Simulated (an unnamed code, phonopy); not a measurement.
# SrCl2 (Fm-3m): a volume series of phonon spectra, part 4 of 4

Aim: how the vibrations of SrCl2 shift with volume, and the expansion that follows.

unnamed code; DFT PBE, scalar-relativistic, plane waves, PAW.

So far. Step 13 (Phonons, V/V0 0.97): No mode is imaginary beyond numerical noise at the solved wavevectors. The highest zone-centre mode (no LO–TO term) moved by +5.2 % for a volume change of -3.0 %. Step 14 (A cell at another volume, V/V0 1.05): The run ends at a pressure of -1.47 GPa.

### 15. Lattice dynamics at this volume, V/V0 1.05

Phonons at this volume give one point of F(V, T); meshes stay fixed along the series.

File input.yaml:

```yaml
crystal:
  lattice:
    - [0.0, 3.578202855, 3.578202855]
    - [3.578202855, 0.0, 3.578202855]
    - [3.578202855, 3.578202855, 0.0]
  atoms:
    - { symbol: Sr, position: [0.0, 0.0, 0.0] }
    - { symbol: Cl, position: [0.25, 0.25, 0.25] }
    - { symbol: Cl, position: [0.75, 0.75, 0.75] }
kpoints:
  mp_grid: { grid: [6, 6, 6] }
hamiltonian:
  xc: pbe
scf:
  occupations: { method: fixed }
output:
  eigenvalues: true
phonons:
  method: dfpt
  dielectric: true
  rigid_motions: translations
  qmesh: [2, 2, 2]
  temperatures: { t_max: 1000, t_step: 50 }
  qpath:
    path:
      - [[0.0, 0.0, 0.0], [0.5, 0.0, 0.5], [0.625, 0.25, 0.625]]
      - [[0.375, 0.375, 0.75], [0.0, 0.0, 0.0], [0.5, 0.5, 0.5], [0.5, 0.25, 0.75], [0.5, 0.0, 0.5]]
    npoints: 10
```

Command:

```bash
$ dft run input.yaml --threads 4 --pin off --max-ram 8192MiB --backend cpu --events-out ev --progress --plain --runs-dir out
```

Numbers of over 12 decimals in the logs are rounded to 6 here.

Output:

```text
[...]
Crystal: 3 atoms, lattice volume = 91.627 Å³
Basis set: ecut = 420 eV, 1807 PW (Γ), exchange–correlation on 72×72×72 points (8 copies of the dense FFT grid, shifted against one another)
Bands: 16, of which v1, the nominal top of the filled ones, is band 12 counted from 1 (11 counted from 0)
Symmetry: 48 space group operations
[...]
ω (cm⁻¹)  modes    IR ((D/Å)²/amu)
[...]
205.07      1             3.6767
  optical modes at Γ + LO–TO along q̂ = [0.0000, 0.0000, 1.0000]:
      ω (cm⁻¹)  modes    IR ((D/Å)²/amu)
        107.83      2             7.3535
        157.17      3             0.0000
        205.07      1             3.6767
--- Phonons (arbitrary-q DFPT): 3 irreducible q on the 2×2×2 mesh ---
[...]
interpolated dispersion: 63 rows × 9 modes
[...]
[key lines of the parts left out:]
SCF converged after 9 iterations
Free energy (F): -5710.711131 eV
Fermi energy:    2.406771 eV
```

Run time: 20 s. Hardware: 4 threads of Arm Neoverse V1, shared host; peak memory 0.61 GiB; 78 s of CPU time.

LO-TO term included. The phonon branches at the labelled points (cm⁻¹):

```csv
point,branch 1,branch 2,branch 3,branch 4,branch 5,branch 6,branch 7,branch 8,branch 9
Γ,0,0,0,108,108,157,157,157,205
halfway,39,39,93,96,96,118,161,161,199
X,44,67,67,75,75,136,162,162,188
halfway,48,68,74,80,82,132,161,162,187
U,58,68,87,91,96,119,155,162,182
jump to K,58,68,87,91,96,119,155,162,182
halfway,47,57,80,96,124,136,142,163,185
Γ,0,0,0,108,108,157,157,157,205
halfway,45,45,66,113,113,150,150,153,188
L,60,60,103,129,129,133,133,155,158
halfway,65,80,88,98,109,132,135,168,171
W,62,68,70,104,104,130,130,175,177
halfway,52,69,73,79,95,127,154,166,185
X,44,67,67,75,75,136,162,162,188
```

The phonon branches as a text plot (rows in cm⁻¹):

```
    201 |*******                  *********
    192 |       *******          *         **                   *
    184 |              ****     *            *              ****
    175 |                  *****              *        *****
    167 |        ******    ******              *    ****    *****
    158 |********     *****      ***********    *****         ***
    150 |  *               *     ****      ******           **
    141 |   *               *** **            **    *
    132 |    **     ****       **               ************  ***
    124 |         **    **   ****              ** **       * *
    115 |      * *        * ***  ***        ***    ***      *
    107 |****   *          **     **********     *   ********
     98 |    ****         ***** **             ** *******  * *
     90 |      ***      ***  ***              *       *     * *
     81 |        ****  ***      *            *        ***    * *
     73 |    **      ***                            **  *********
     64 |         ************** *          *    ***********   **
     56 |   *    ***    ***    ** **       *  ***           **
     47 |       *   ****        **          **                ***
     38 |  *   *                 ****     **
     30 |    **                   ***    **
     21 | * *                       **   *
     13 |  *                         *  *
      4 |**                           **
         Γ           X  U|K            Γ         L        W     X
```

No mode is imaginary beyond numerical noise at the solved wavevectors. The highest zone-centre mode (no LO–TO term) moved by -8.1 % for a volume change of +5.0 %.

### 16. Mode Grüneisen parameters

This step: DFT PBE, scalar-relativistic, plane waves, PAW (phonopy 4.10.0).

This step gave:

```yaml
share_of_modes_with_a_negative_grueneisen_parameter: 0
```

Mean Grüneisen, by row:

```csv
T (K),heat-capacity-weighted mean,root mean square
50,2.006,2.121
100,1.982,2.082
200,1.961,2.057
300,1.957,2.052
500,1.954,2.049
800,1.953,2.048
```

Table of mean mode Grueneisen parameter by wavenumber:

```csv
wavenumber (cm⁻¹),mean mode Grueneisen parameter
3.6,-
10.8,-
18.0,1.41
25.2,2.09
32.4,1.53
39.6,1.63
46.8,1.45
54.0,1.59
61.2,1.47
68.4,1.73
75.6,2.04
82.8,2.46
90.0,2.45
97.2,2.61
104.5,2.34
111.7,2.39
118.9,2.13
126.1,2.31
133.3,2.19
140.5,2.17
147.7,2.1
154.9,2.01
162.1,1.9
169.3,1.71
176.5,1.65
183.7,1.54
190.9,1.37
198.1,1.29
205.3,1.2
212.5,1.17
```

Volume series, by row:

```csv
V/V0,V (Å³/atom),pressure (GPa),E - E0 (meV/atom),gap (eV),zero-point energy (meV/atom),lowest on the path (cm⁻¹),highest at Gamma without the LO-TO term (cm⁻¹)
0.97,28.22,1.101,2.925,5.355,24.74,0,179.9
0.985,28.65,0.53,0.716,5.295,24.05,0,175.3
1,29.09,0.003,0,5.237,23.38,0,170.9
1.015,29.52,-0.481,0.66,5.179,22.72,0,166.7
1.03,29.96,-0.928,2.587,5.123,22.07,0,162.5
1.05,30.54,-1.468,6.954,5.051,21.22,0,157.2
```

The optical frequency at Gamma without the LO-TO term by V/V0:

```csv
V/V0,mode 4 (cm⁻¹),mode 7 (cm⁻¹)
0.9700,137,180
0.9850,131,175
1.0000,126,171
1.0150,120,167
1.0300,115,163
1.0500,108,157
```

Grüneisen at points, by row:

```csv
point,branch,frequency (cm⁻¹),mode Grüneisen parameter
Γ,4,125.8,2.92
Γ,6,170.9,1.7
Γ,9,216.8,1.15
X,1,61.8,5.48
X,2,75,1.81
X,4,89.9,3.29
X,6,144.8,1.2
X,7,177.8,1.86
X,9,200.9,1.31
U,1,73.5,4.15
U,2,74.8,1.63
U,3,96.9,1.84
U,4,105,2.68
U,5,107.3,1.87
U,6,129.3,1.91
U,7,170.9,1.97
U,8,174.7,1.61
U,9,194.5,1.4
K,1,73.5,4.15
K,2,74.8,1.63
K,3,96.9,1.84
K,4,105,2.68
K,5,107.3,1.87
K,6,129.3,1.91
K,7,170.9,1.97
K,8,174.7,1.61
K,9,194.5,1.4
L,1,64,1.11
L,3,119.1,2.7
L,4,145.6,2.46
L,6,146.6,1.91
L,8,160.8,0.89
L,9,169.3,1.36
W,1,78.3,4.03
W,2,80.1,2.2
W,3,82.1,3.48
W,4,110.2,1.02
W,6,144.9,2.29
W,8,188.8,1.63
W,9,189.2,1.4
```

### 17. Quasi-harmonic fit by phonopy

This step gave:

```yaml
volume_expansion_coefficient_at_300_k: 102.2 1e-6/K
isothermal_bulk_modulus_at_300_k: 27.84 GPa
c_p_at_300_k: 25.79 J/mol-atom/K
grueneisen_parameter_at_300_k: 2.12
```

The energy (each curve on its own zero) by volume; values in meV/atom:

```csv
volume (Å³/atom),static,F at 0 K,F at 300 K,F at 900 K
28.215,2.93,4.64,8.92,20.4
28.652,0.72,1.74,4.43,11.6
29.088,0,0.35,1.39,4.09
29.524,0.66,0.35,-0.31,-2.16
29.961,2.59,1.63,-0.81,-7.33
30.542,6.95,5.15,0.22,-12.8
```

Phonopy-qha, vinet fit of F(V) at each temperature; no electronic free energy. Qha vinet, by row:

```csv
T (K),fitted volume (Å³/atom),alpha_V (1e-6/K),B_T (GPa),C_P (J/mol-atom/K),Grueneisen
75,29.36,56.07,32.23,15.91,2.008
100,29.41,68.57,31.81,19.33,2.025
125,29.46,76.5,31.36,21.35,2.036
150,29.52,82.04,30.9,22.64,2.045
175,29.58,86.32,30.42,23.52,2.055
200,29.65,89.92,29.93,24.16,2.066
225,29.71,93.15,29.43,24.67,2.078
250,29.79,96.21,28.91,25.09,2.091
275,29.86,99.2,28.38,25.46,2.105
300,29.93,102.2,27.84,25.79,2.12
325,30.01,105.3,27.29,26.11,2.136
350,30.09,108.5,26.73,26.41,2.153
375,30.17,111.8,26.15,26.72,2.171
```

Volume expansion coefficient, phonopy-qha, Vinet against temperature:

```csv
temperature (K),"volume expansion coefficient, phonopy-qha, Vinet (1e-6/K)"
75,56.1
100,68.6
125,76.5
150,82.0
175,86.3
200,89.9
225,93.2
250,96.2
275,99.2
300,102
325,105
350,108
375,112
```

The fit gives a volume expansion of 102 × 10⁻⁶/K at 300 K.

### 18. What came out

```yaml
volume_expansion_coefficient_at_300_k: 102.2 1e-6/K
isothermal_bulk_modulus_at_300_k: 27.84 GPa
c_p_at_300_k: 25.79 J/mol-atom/K
grueneisen_parameter_at_300_k: 2.12
mean_mode_grueneisen_parameter_at_300_k: 1.96
```

What this shows: Near room temperature SrCl2 expands by 102 × 10⁻⁶/K in volume by PBE, with C_P = 25.8 J/(mol K) per mole of atoms and B_T = 27.8 GPa. The table stops at 375 K because beyond it the fitted volume comes within 1 % of the largest computed cell, where the fit loses its support. C_P at room temperature is 103 % of the classical 3R an atom. The heat-capacity-weighted Grüneisen parameter goes from 2.01 at 50 K to 1.95 at 800 K. Weighting γ by the density of states and each mode's heat capacity at 300 K, modes below 70 cm⁻¹ give about 11 % of the sum of γC that drives the expansion, those up to 140 cm⁻¹ 57 % and the rest 32 %. Among the labelled points γ is largest for branch 1 at X (61.8 cm⁻¹, 5.5) and smallest for branch 8 at L (161 cm⁻¹, 0.89). The interpolation has no quadrupole term, so branches near the zone centre are less sure, since this crystal has sites that are not centres of inversion.

[Logs are printed without paths, hosts, clocks, repeated set-up lines and the standing remarks that a program may print on its own settings, such as how far it seeks lower states.]

[Hosts, paths, dates, database ids (printed as entryN), source tags and the programs' standing remarks are cut or masked in the printed files.]

[A step with changed settings may run another functional than the one named; its input shows which.]

[Pressures of single members of a volume series are the stress at the run's cutoff; with an incomplete basis they can lie off −dE/dV of the same runs, and they are not shown converged.]
